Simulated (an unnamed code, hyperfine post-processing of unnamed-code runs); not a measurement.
**Hyperfine shifts in NaNiO2 from spin-polarised DFT**

Aim: the shifts that the unpaired electrons of Ni give to the NMR lines of 23Na and 17O in NaNiO2 at 298 K.

Main program and level: unnamed code; DFT, PBEsol+U, plane-wave PAW, default files (PAW set soft_2), collinear spin, scalar-relativistic.

## (1) Set-up

Symmetry: C2/m, No. 12, monoclinic system. The conventional cell has a = 5.330 Å, b = 2.860 Å, c = 5.590 Å, α = 90.00°, β = 110.50°, γ = 90.00°. Ni has 6 O at 1.91 to 2.17 Å nearest. Nearest to Na lie 6 O at 2.34 to 2.35 Å. Nearest to O lie 3 Ni at 1.91 to 2.17 Å and 3 Na at 2.34 to 2.35 Å. Farther neighbours and most contacts between anions are not listed.

As a file:

```cif
data_structure
_symmetry_space_group_name_H-M 'P 1'
_symmetry_Int_Tables_number 1
_cell_length_a 5.7200
_cell_length_b 3.0244
_cell_length_c 5.4737
_cell_angle_alpha 76.267
_cell_angle_beta 74.856
_cell_angle_gamma 61.783
_cell_volume 79.82
loop_
_atom_site_label
_atom_site_type_symbol
_atom_site_fract_x
_atom_site_fract_y
_atom_site_fract_z
_atom_site_occupancy
Ni1 Ni 0.00000 0.00000 0.00000 1
Ni2 Ni 0.50000 0.00000 0.00000 1
Na3 Na 0.25000 0.50000 0.50000 1
Na4 Na 0.75000 0.50000 0.50000 1
O5 O 0.35618 0.77012 0.80499 1
O6 O 0.85618 0.77012 0.80499 1
O7 O 0.14382 0.22988 0.19501 1
O8 O 0.64382 0.22988 0.19501 1
```

The cell is an entry of the Crystallography Open Database; it need not be the form that is stable at ambient conditions. The run's cell holds 8 atoms, a multiple of the primitive cell, so that one ion can be reversed against another. The atoms were relaxed beforehand at this level of theory at fixed cell, with all moments parallel.

## (2) The ferromagnetic state

The hyperfine field is read from the state with all Ni moments parallel, which stands for the saturated paramagnet. A Hubbard U holds the open shell closer to the ion than the plain functional does, which changes how much spin reaches the ligands.

Input file input.yaml:

```yaml
crystal:
  lattice:
    - [0.0, -5.72, 0.0]
    - [-2.665, -1.43, 0.0]
    - [-0.70734074, -1.43, -5.23599754]
  atoms:
    - { symbol: Ni, position: [0.0, 0.0, 0.0], spin: 1.0 }
    - { symbol: Ni, position: [0.5, 0.0, 0.0], spin: 1.0 }
    - { symbol: Na, position: [0.25, 0.5, 0.5] }
    - { symbol: Na, position: [0.75, 0.5, 0.5] }
    - { symbol: O, position: [0.3561816372, 0.7701229735, 0.8049929543] }
    - { symbol: O, position: [0.8561816372, 0.7701229735, 0.8049929543] }
    - { symbol: O, position: [0.1438183628, 0.2298770265, 0.1950070457] }
    - { symbol: O, position: [0.6438183628, 0.2298770265, 0.1950070457] }
magnetization:
  spin_polarized: true
kpoints:
  mp_grid: { grid: [5, 8, 4] }
scf:
  lower_state_search: "off"
  occupations: { method: fermi_dirac, width: 0.02 }
hamiltonian:
  xc: pbesol
  hubbard: [{ species: Ni, l: d, u_eff: 5 }]
output:
  efg:
    contact_densities: true
    quadrupole_moments_barn: { Ni: 0.162, Na: 0.104, O: -0.02558 }
  forces: false
  write_density: true
  write_potential: true
  elf: true
  volumetric_format: npy
```

On the command line:

```console
$ dft run input.yaml --threads 4 --pin off --max-ram 8192MiB --backend cpu --events-out ev --progress --plain --runs-dir out
```

Numbers of over 12 decimals in the logs are rounded to 6 here.

What it wrote:

```text
[a pick of lines, long numbers rounded; other set-up, energy and force rows are left out]
Functional definition: PBEsol
Crystal: 8 atoms, lattice volume = 79.816 Å³
Basis set: ecut = 420 eV, 1561 PW (Γ)
Symmetry: 4 space group operations
Magnetic group: BNS 2.4 (UNI 4), of the structure as read, at distance tolerance 4.3e-5 Å
k-points: 82 of 160
Functional: x = pbesol(κ = 0.804, μ = 0.123457), c = pbesol(β = 0.046)
SCF iter   1: F=—  HF=-16806.667894 eV  |F-HF|=—  |Δ(HF+E_count)|=         —  Δρ=2.12e-1 (↑1.17e-1 ↓2.12e-1)  dr2=6.43e1  dr2_m=1.98e0  M=1.032 μB ∫|m|=1.047 μB  β_m=0.30  ethr=3.10e-3  ⟨swp⟩=6.1  Hψ=27068  notcnv=0
preconditioner: auto → Kerker (q_TF=auto, 2.718 Å⁻¹)  [metal: Δε(μ)=0.001 eV  Ē_g=16.555 eV  σ=0.020 eV  W_gap=0.01  n_scr=30 (ndim 8)  ℏωp=31.7 eV  f_vac=0.000  D(μ)=5.62/eV (n_scr^D=56)]
SCF iter   2: F=—  HF=-16798.998698 eV  |F-HF|=—  |Δ(HF+E_count)|=    7.67e0  Δρ=6.55e-2 (↑5.82e-2 ↓6.55e-2)  dr2=4.28e0  dr2_m=4.39e-1  M=1.977 μB ∫|m|=2.022 μB  β_m=1.00  ethr=3.10e-3  ⟨swp⟩=3.5  Hψ=18999  notcnv=0  defer=436
preconditioner: auto → Resta (q_TF=auto, 2.718 Å⁻¹)  ε∞=4.9  [insulator: Δε(μ)=0.065 eV  Ē_g=15.939 eV  σ=0.020 eV  W_gap=0.52  n_scr=30 (ndim 8)  ℏωp=31.7 eV  f_vac=0.000  D(μ)=0.50/eV (n_scr^D=0)  ε∞_Penn≈4.9]
SCF iter   3: F=—  HF=-16799.011412 eV  |F-HF|=—  |Δ(HF+E_count)|=   1.27e-2  Δρ=3.04e-2 (↑3.01e-2 ↓3.04e-2)  dr2=1.18e0  dr2_m=5.98e-3  M=2.000 μB ∫|m|=2.082 μB  β_m=1.00  ethr=3.10e-3  ⟨swp⟩=2.9  Hψ=16501  notcnv=0  defer=475
SCF iter   4: F=—  HF=-16799.418307 eV  |F-HF|=—  |Δ(HF+E_count)|=   4.07e-1  Δρ=1.51e-2 (↑1.51e-2 ↓1.15e-2)  dr2=3.29e-1  dr2_m=4.28e-3  M=2.000 μB ∫|m|=2.112 μB  β_m=1.00  ethr=1.52e-3  ⟨swp⟩=3.0  Hψ=16389  notcnv=0  defer=605
SCF iter   5: F=—  HF=-16799.780550 eV  |F-HF|=—  |Δ(HF+E_count)|=   3.62e-1  Δρ=2.62e-2 (↑1.42e-2 ↓2.62e-2)  dr2=9.74e-1  dr2_m=4.38e-2  M=2.000 μB ∫|m|=2.153 μB  β_m=1.00  ethr=4.22e-4  ⟨swp⟩=3.0  Hψ=15383  notcnv=0  defer=609
SCF iter   6: F=—  HF=-16799.948878 eV  |F-HF|=—  |Δ(HF+E_count)|=   1.68e-1  Δρ=8.79e-3 (↑6.67e-3 ↓8.79e-3)  dr2=1.85e-1  dr2_m=1.09e-3  M=2.000 μB ∫|m|=2.160 μB  β_m=1.00  ethr=4.22e-4  ⟨swp⟩=2.4  Hψ=11672  notcnv=0  defer=663
SCF iter   7: F=—  HF=-16800.076443 eV  |F-HF|=—  |Δ(HF+E_count)|=   1.28e-1  Δρ=6.01e-3 (↑5.58e-3 ↓6.01e-3)  dr2=6.14e-2  dr2_m=6.99e-4  M=2.000 μB ∫|m|=2.161 μB  β_m=0.30  ethr=2.38e-4  ⟨swp⟩=2.4  Hψ=11469  notcnv=0  defer=681
SCF iter   8: F=—  HF=-16800.149056 eV  |F-HF|=—  |Δ(HF+E_count)|=   7.26e-2  Δρ=5.19e-3 (↑1.69e-3 ↓5.19e-3)  dr2=3.37e-2  dr2_m=2.78e-3  M=2.000 μB ∫|m|=2.181 μB  β_m=0.41  ethr=7.87e-5  ⟨swp⟩=2.4  Hψ=11961  notcnv=0  defer=685
SCF iter   9: F=—  HF=-16800.210583 eV  |F-HF|=—  |Δ(HF+E_count)|=   6.15e-2  Δρ=3.66e-3 (↑3.66e-3 ↓2.09e-3)  dr2=4.46e-3  dr2_m=3.46e-3  M=2.000 μB ∫|m|=2.194 μB  β_m=0.32  ethr=4.33e-5  ⟨swp⟩=2.9  Hψ=12679  notcnv=0  defer=685
SCF iter  10: F=—  HF=-16800.251473 eV  |F-HF|=—  |Δ(HF+E_count)|=   4.09e-2  Δρ=3.37e-3 (↑2.25e-3 ↓3.37e-3)  dr2=3.44e-3  dr2_m=4.82e-3  M=2.000 μB ∫|m|=2.224 μB  β_m=0.75  ethr=5.72e-6  ⟨swp⟩=2.1  Hψ=14446  notcnv=0  defer=686
SCF iter  11: F=—  HF=-16800.265540 eV  |F-HF|=—  |Δ(HF+E_count)|=   1.41e-2  Δρ=2.18e-3 (↑2.18e-3 ↓6.19e-4)  dr2=2.88e-3  dr2_m=7.07e-4  M=2.000 μB ∫|m|=2.280 μB  β_m=0.87  ethr=4.41e-6  ⟨swp⟩=2.3  Hψ=14408  notcnv=0  defer=690
SCF iter  12: F=—  HF=-16800.266102 eV  |F-HF|=—  |Δ(HF+E_count)|=   5.62e-4  Δρ=1.03e-3 (↑1.03e-3 ↓4.66e-4)  dr2=9.50e-4  dr2_m=2.14e-4  M=2.000 μB ∫|m|=2.307 μB  β_m=0.94  ethr=3.69e-6  ⟨swp⟩=2.0  Hψ=11540  notcnv=0  defer=690
SCF iter  13: F=—  HF=-16800.266438 eV  |F-HF|=—  |Δ(HF+E_count)|=   3.36e-4  Δρ=6.49e-4 (↑1.60e-4 ↓6.49e-4)  dr2=3.11e-4  dr2_m=4.88e-5  M=2.000 μB ∫|m|=2.331 μB  β_m=0.97  ethr=1.22e-6  ⟨swp⟩=2.0  Hψ=9913  notcnv=0  defer=690
SCF iter  14: F=—  HF=-16800.266557 eV  |F-HF|=—  |Δ(HF+E_count)|=   1.19e-4  Δρ=4.97e-4 (↑1.94e-4 ↓4.97e-4)  dr2=2.50e-4  dr2_m=1.80e-5  M=2.000 μB ∫|m|=2.342 μB  β_m=0.89  ethr=3.98e-7  ⟨swp⟩=1.9  Hψ=9771  notcnv=0  defer=690
SCF iter  15: F=—  HF=-16800.266540 eV  |F-HF|=—  |Δ(HF+E_count)|=   1.74e-5  Δρ=5.29e-5 (↑2.74e-5 ↓5.29e-5)  dr2=6.95e-7  dr2_m=9.38e-7  M=2.000 μB ∫|m|=2.350 μB  β_m=0.95  ethr=3.20e-7  ⟨swp⟩=2.1  Hψ=10583  notcnv=0  defer=690
SCF iter  16: F=—  HF=-16800.266536 eV  |F-HF|=—  |Δ(HF+E_count)|=   4.17e-6  Δρ=8.81e-6 (↑6.58e-6 ↓8.81e-6)  dr2=6.40e-8  dr2_m=1.21e-8  M=2.000 μB ∫|m|=2.352 μB  β_m=0.97  ethr=1.28e-10  ⟨swp⟩=8.7  Hψ=31894  notcnv=0
iter 17 met the thresholds in force, and the SCF goes on: an eigenvalue changes by 0.62 meV, over its tolerance of 0.50 meV (output.eigenvalues, Limitations)
SCF iter  17: F=-16800.266536 eV  HF=-16800.266536 eV  |F-HF|=1.67e-8  |Δ(HF+E_count)|=   1.10e-8  Δρ=4.35e-6 (↑3.45e-6 ↓4.35e-6)  dr2=1.92e-8  dr2_m=2.95e-9  M=2.000 μB ∫|m|=2.352 μB  β_m=0.94  ethr=8.20e-11  ⟨swp⟩=1.5  Hψ=20229  notcnv=0
SCF iter  18: F=-16800.266536 eV  HF=-16800.266536 eV  |F-HF|=2.87e-9  |Δ(HF+E_count)|=   2.90e-9  Δρ=2.05e-6 (↑6.74e-7 ↓2.05e-6)  dr2=6.41e-10  dr2_m=9.42e-10  M=2.000 μB ∫|m|=2.352 μB  ethr=2.47e-11  ⟨swp⟩=1.5  Hψ=20904  notcnv=0
SCF 1 converged in 18 iterations: F = -16800.266536 eV  dr2 = 6.41e-10
SCF converged after 18 iterations
an eigenvalue changed by more than its tolerance at an iteration that met the thresholds in force, so the SCF went on 1 time: the last check found none over its tolerance
Magnetization: 2.0000 μB (40.0000 up, 38.0000 down)
Absolute magnetization: 2.3685 μB (∫|ρ↑−ρ↓|, with the PAW one-centre terms)
Per-site moments (μB) at R_I (Å): [(0.933683, 0.788096), (0.933683, 0.788096), (0.00206328, 0.964743), (0.00206328, 0.964743), (0.00914122, 0.788096), (0.00914122, 0.788096), (0.00914122, 0.788096), (0.00914122, 0.788096)]
Free energy (F): -16800.266536 eV
Fermi energy:    9.212432 eV
--- PAW observables at the nuclei: V_zz in 10²¹ V/m², potentials from the cell's mean, atoms counted from 1 ---
  atom   1  Ni V_zz =    -3.534371   η = 0.0715   by run symmetry: allowed   C_q = -13.8446 MHz
            electrostatic potential = -3566.209135 V   contact ρ = 130122.530238 e/Å³   contact ρ_s (e/Å³): all electrons -0.536652, valence +2.358389
  atom   2  Ni V_zz =    -3.534371   η = 0.0715   by run symmetry: allowed   C_q = -13.8446 MHz
            electrostatic potential = -3566.209135 V   contact ρ = 130122.530238 e/Å³   contact ρ_s (e/Å³): all electrons -0.536652, valence +2.358389
  atom   3  Na V_zz =    -1.330374   η = 0.6407   by run symmetry: allowed   C_q = -3.3455 MHz
            electrostatic potential = -981.553989 V   contact ρ = 5876.705040 e/Å³   contact ρ_s (e/Å³): all electrons +0.097433, valence +0.095790
  atom   4  Na V_zz =    -1.330374   η = 0.6407   by run symmetry: allowed   C_q = -3.3455 MHz
            electrostatic potential = -981.553989 V   contact ρ = 5876.705040 e/Å³   contact ρ_s (e/Å³): all electrons +0.097433, valence +0.095790
  atom   5  O  V_zz =    -6.604408   η = 0.2202   by run symmetry: allowed   C_q = +4.0850 MHz
            electrostatic potential = -623.063908 V   contact ρ = 2144.263027 e/Å³   contact ρ_s (e/Å³): all electrons +0.699892, valence +0.704778
  atom   6  O  V_zz =    -6.604408   η = 0.2202   by run symmetry: allowed   C_q = +4.0850 MHz
            electrostatic potential = -623.063908 V   contact ρ = 2144.263027 e/Å³   contact ρ_s (e/Å³): all electrons +0.699892, valence +0.704778
  atom   7  O  V_zz =    -6.604408   η = 0.2202   by run symmetry: allowed   C_q = +4.0850 MHz
            electrostatic potential = -623.063908 V   contact ρ = 2144.263027 e/Å³   contact ρ_s (e/Å³): all electrons +0.699892, valence +0.704778
  atom   8  O  V_zz =    -6.604408   η = 0.2202   by run symmetry: allowed   C_q = +4.0850 MHz
            electrostatic potential = -623.063908 V   contact ρ = 2144.263027 e/Å³   contact ρ_s (e/Å³): all electrons +0.699892, valence +0.704778
--- Band table (eV; the first three rows and the last of 164) ---
  k-point 0 ↑: bands = ["-94.8379", "-94.8355", "-55.4677", "-55.4392", "-55.3707", "-55.3671", "-55.1973", "-55.1960", "-40.8861", "-40.8533", "-13.2123", "-13.0534", "-12.9498", "-12.9215", "-12.8887", "-12.8841", "-9.6533", "-8.2624", "-8.0380", "-7.9067", "2.1968", "2.2469", "2.6631", "2.9516", "3.5240", "4.1541", "4.4545", "4.4742", "4.8452", "4.8472", "5.2074", "5.9431", "6.1458", "6.4814", "6.6490", "7.5641", "7.6034", "7.8720", "8.7526", "9.0139", "9.8305", "10.4260", "13.1172", "16.9932", "18.2641", "18.3408", "19.0705", "19.3132"]
  k-point 1 ↑: bands = ["-94.8378", "-94.8355", "-55.4677", "-55.4392", "-55.3707", "-55.3671", "-55.1973", "-55.1960", "-40.8861", "-40.8535", "-13.2119", "-13.0696", "-12.9497", "-12.9217", "-12.8888", "-12.8842", "-9.5406", "-8.2325", "-8.0654", "-8.0293", "2.1772", "2.3228", "2.7306", "2.9536", "3.5297", "4.1860", "4.4460", "4.4608", "4.8467", "4.8475", "5.2036", "5.9717", "6.1225", "6.4194", "6.7435", "7.1887", "7.5753", "7.8359", "8.7985", "9.0471", "9.8848", "10.4525", "13.8513", "16.6441", "17.2059", "18.8056", "18.8904", "19.2258"]
  k-point 2 ↑: bands = ["-94.8377", "-94.8355", "-55.4677", "-55.4392", "-55.3707", "-55.3671", "-55.1973", "-55.1960", "-40.8860", "-40.8537", "-13.2115", "-13.0856", "-12.9496", "-12.9220", "-12.8889", "-12.8842", "-9.4084", "-8.1852", "-8.1715", "-8.1101", "2.1108", "2.4165", "2.8554", "2.9565", "3.5352", "4.2393", "4.3914", "4.4703", "4.8473", "4.8482", "5.1976", "6.0170", "6.0874", "6.2824", "6.8383", "6.8962", "7.5476", "7.8029", "8.8415", "9.0771", "9.9461", "10.4784", "15.1449", "15.6269", "16.6993", "18.6280", "18.7604", "19.3273"]
  k-point 81 ↓: bands = ["-93.6111", "-93.6109", "-54.4237", "-54.4160", "-54.3734", "-54.3713", "-53.6372", "-53.6338", "-40.8670", "-40.8657", "-13.0774", "-13.0518", "-12.9861", "-12.9784", "-12.9365", "-12.9150", "-8.8987", "-8.8389", "-7.9317", "-7.8889", "3.3962", "3.6085", "3.6580", "3.7804", "4.2249", "4.4958", "4.8691", "5.1300", "5.3759", "5.7437", "6.3860", "6.6908", "7.0393", "7.0540", "7.1514", "7.4656", "7.9325", "8.2513", "10.6746", "10.8562", "11.2356", "11.3608", "15.6490", "16.2555", "18.4964", "18.7785", "19.9525", "20.7330"]
Occupation matrices written to <dir>
```

It took 20 s on 4 threads of Arm Neoverse V2, shared host; peak memory 0.85 GiB.

The cell holds 2.00 μB on 2 Ni, so S = 0.50. The contact field is B = (2μ₀/3) μB ρ_s, 7.769 T for 1 e/Å³, and A_iso = γB/(2πS) sums over all ions. The valence part leaves out the polarisation of the shells that the files keep in the core (H has none; for Li and Na most or all inner electrons count as valence):

| site | atom | atoms in cell | links to Ni | field (T) | valence part (T) | A_iso (MHz) |
| --- | --- | --- | --- | --- | --- | --- |
| Na | 3 | 2 | 12 Ni through links of 88 to 94° (12) and 165 to 168° (6) | 0.757 | 0.744 | 17.1 |
| O | 5 | 4 | bonded to 3 Ni at 1.91 to 2.17 Å | 5.44 | 5.48 | -62.8 |

Spin density in the ac plane at fractional y = 0.000, with atoms of Ni within 0.2 Å of it.

Ten even steps from '_' (0.0 e/Å³) to '@' (2.7 e/Å³), each cell a mean:
```
++::__________::++::__________::
________________________________
________________________________
________________________________
________________________________
________________________________
________________________________
________________________________
________________________________
________________________________
________________________________
________________________________
________________________________
..____________....____________..
@@::________..**@@::________..**
```
Columns run along a (5.7 Å), rows up along c (5.5 Å). Atoms in or near the plane, at fractional coordinates: Ni at (0.00, 0.00), Ni at (0.50, 0.00).

## (3) Spin flips

Above the ordering point the moments are not free: their couplings set the Weiss constant, which scales every shift. Reversing one ion measures these couplings, and shows at once how much of each shift that ion sends.

Changes to input.yaml since step 2:

```diff
@@ -6,4 +6,4 @@
   atoms:
-    - { symbol: Ni, position: [0.0, 0.0, 0.0], spin: 1.0 }
-    - { symbol: Ni, position: [0.5, 0.0, 0.0], spin: 1.0 }
+    - { symbol: Ni, position: [0.0, 0.0, 0.0], spin: -0.9 }
+    - { symbol: Ni, position: [0.5, 0.0, 0.0], spin: 0.9 }
     - { symbol: Na, position: [0.25, 0.5, 0.5] }
@@ -29,5 +29 @@
   forces: false
-  write_density: true
-  write_potential: true
-  elf: true
-  volumetric_format: npy
```

What it wrote:

```text
[a pick of lines, long numbers rounded; other set-up, energy and force rows are left out]
[...]
atom   1  Ni V_zz =    -3.846789   η = 0.1394   by run symmetry: allowed   C_q = -15.0684 MHz
[...]
atom   2  Ni V_zz =    -3.846789   η = 0.1394   by run symmetry: allowed   C_q = -15.0684 MHz
[...]
atom   3  Na V_zz =    -1.339547   η = 0.6308   by run symmetry: allowed   C_q = -3.3686 MHz
[...]
atom   4  Na V_zz =    -1.339547   η = 0.6308   by run symmetry: allowed   C_q = -3.3686 MHz
[...]
atom   5  O  V_zz =    -6.530996   η = 0.2493   by run symmetry: allowed   C_q = +4.0396 MHz
[...]
atom   6  O  V_zz =    -6.530996   η = 0.2493   by run symmetry: allowed   C_q = +4.0396 MHz
[...]
atom   7  O  V_zz =    -6.530996   η = 0.2493   by run symmetry: allowed   C_q = +4.0396 MHz
[...]
atom   8  O  V_zz =    -6.530996   η = 0.2493   by run symmetry: allowed   C_q = +4.0396 MHz
[...]
Occupation matrices written to <dir>
```

The job ended after 9 s (4 threads; peak memory 0.79 GiB; 34 s of CPU time).

The parallel state has -16800.2665 eV at zero smearing. Each flip reverses one ion with all its periodic images. It gives an energy and, by half the change of the contact field, the share of that set of ions in each shift at 298 K (ppm; atoms of one site can get unlike shares):

| atom reversed | energy (eV) | change (meV) | Na | O |
| --- | --- | --- | --- | --- |
| Ni1 | -16800.2581 | 8.4 | 853 | 1980 / 10300 |

In mean-field theory Θ = ΔE (S + 1) / (6 S k_B): Θ = 49 K. Couplings between an ion and its own images are missing, and in this cell images lie no farther than 1.2 times the shortest distance between magnetic ions, so couplings that may matter are lost and this Θ is not relied on. Θ = 0 is used for the shifts.

## (4) Other levels of theory

Spin transfer to the ligands hangs on how far the functional delocalises the open shell, so other levels show how much the fields depend on it.

Contact fields (T) with all moments parallel; times on 4 threads of Arm Neoverse V2, shared host. HSE06 ran on a 3×6×3 mesh, against 5×8×4 for the first row. r2SCANh ran on a 3×6×3 mesh, against 5×8×4 for the first row. Each level takes the cutoff that its files ask for.

| level | moment (μB) | time | Na | O |
| --- | --- | --- | --- | --- |
| PBEsol +U Ni 5 eV | 2.00 | 20 s | 0.757 | 5.44 |
| r2SCAN +U Ni 2.5 eV | 2.00 | 41 s | 0.649 | 5.58 |
| PBEsol +U Ni 6.2 eV | 2.00 | 16 s | 0.791 | 5.52 |
| HSE06 | 2.00 | 73 s | 0.448 | 5.41 |
| r2SCANh | 2.00 | 99 s | 0.536 | 5.78 |

## (5) Scaling to the paramagnet

The shift is δ = B · g μB (S + 1) / (3 k_B (T − Θ)) with g = 2; at 298 K and Θ = 0 K one tesla gives 2254 ppm. The anisotropy is a sum over point dipoles on the Ni ions, scaled alike; on atoms bound to Ni, spin in their own p shell adds an anisotropy that this leaves out.

| site | nucleus | δ_iso (ppm) | with the calculated Θ | reduced anisotropy (ppm) | asymmetry |
| --- | --- | --- | --- | --- | --- |
| Na | 23Na | 1710 | 2040 | 397 | 0.03 |
| O | 17O | 12300 | 14700 | -285 | 0.68 |

The reduced anisotropy is δ_zz − δ_iso, with zz the principal value farthest from δ_iso. The Weiss constant adds its own doubt: exchange couplings from semilocal functionals with a U can miss even their sign, and a Θ lower by 100 K would lower every shift by 25 %.

23Na MAS at 11.7 T (131.8 MHz), 30 kHz, 298 K; contact and dipolar shift alone, no orbital or quadrupolar part; lines under 1.5 % of the strongest are left out. NMR lines, with heights relative to the strongest:

| position (ppm) | label | intensity |
| --- | --- | --- |
| 1251.2 | Na -2 | 2.1 |
| 1478.8 | Na -1 | 29 |
| 1706.3 | Na centre | 100 |
| 1933.9 | Na +1 | 17 |
| 2161.4 | Na +2 | 7.4 |

## (6) Outcome

| Quantity | Value |
| --- | --- |
| spin of Ni | 0.50 |
| Weiss constant, mean field (rough, not used) | 49 K |
| 23Na contact shift at 298 K, Θ = 0 K | 1710 ppm |
| 17O contact shift at 298 K, Θ = 0 K | 12300 ppm |

At 298 K the Ni moments shift 23Na on Na by 1710 ppm and 17O on O by 12300 ppm, scaled with a pure Curie law. No measured Weiss constant is at hand, and the one from single flips is too rough to scale with, so the shifts are given for a pure Curie law; each 30 K of Θ would move them by about 10 %. The calculated Θ of 49 K would multiply them by 1.20. Over the levels shown that keep the moment, the field at Na runs from 0.448 T (HSE06) to 0.791 T (PBEsol +U Ni 6.2 eV). 2 further runs of this session (trial settings, or flips that did not finish) are not shown. All this holds only well above the ordering temperature and the strongest exchange, neither of which is computed. The orbital (chemical) shift and the pseudocontact shift from g anisotropy are not included. For anions bound to the magnetic ion the point-dipole anisotropy lacks the spin in their own p orbitals, and their lines are broad and relax fast. The dipole sum is for a spherical crystallite; bulk susceptibility, which broadens real lines, and quadrupolar couplings are left out.

[Logs are printed without paths, hosts, clocks, repeated set-up lines and the standing remarks that a program may print on its own settings, such as how far it seeks lower states.]

[Hosts, paths, dates, database ids (printed as entryN), source tags and the programs' standing remarks are cut or masked in the printed files.]
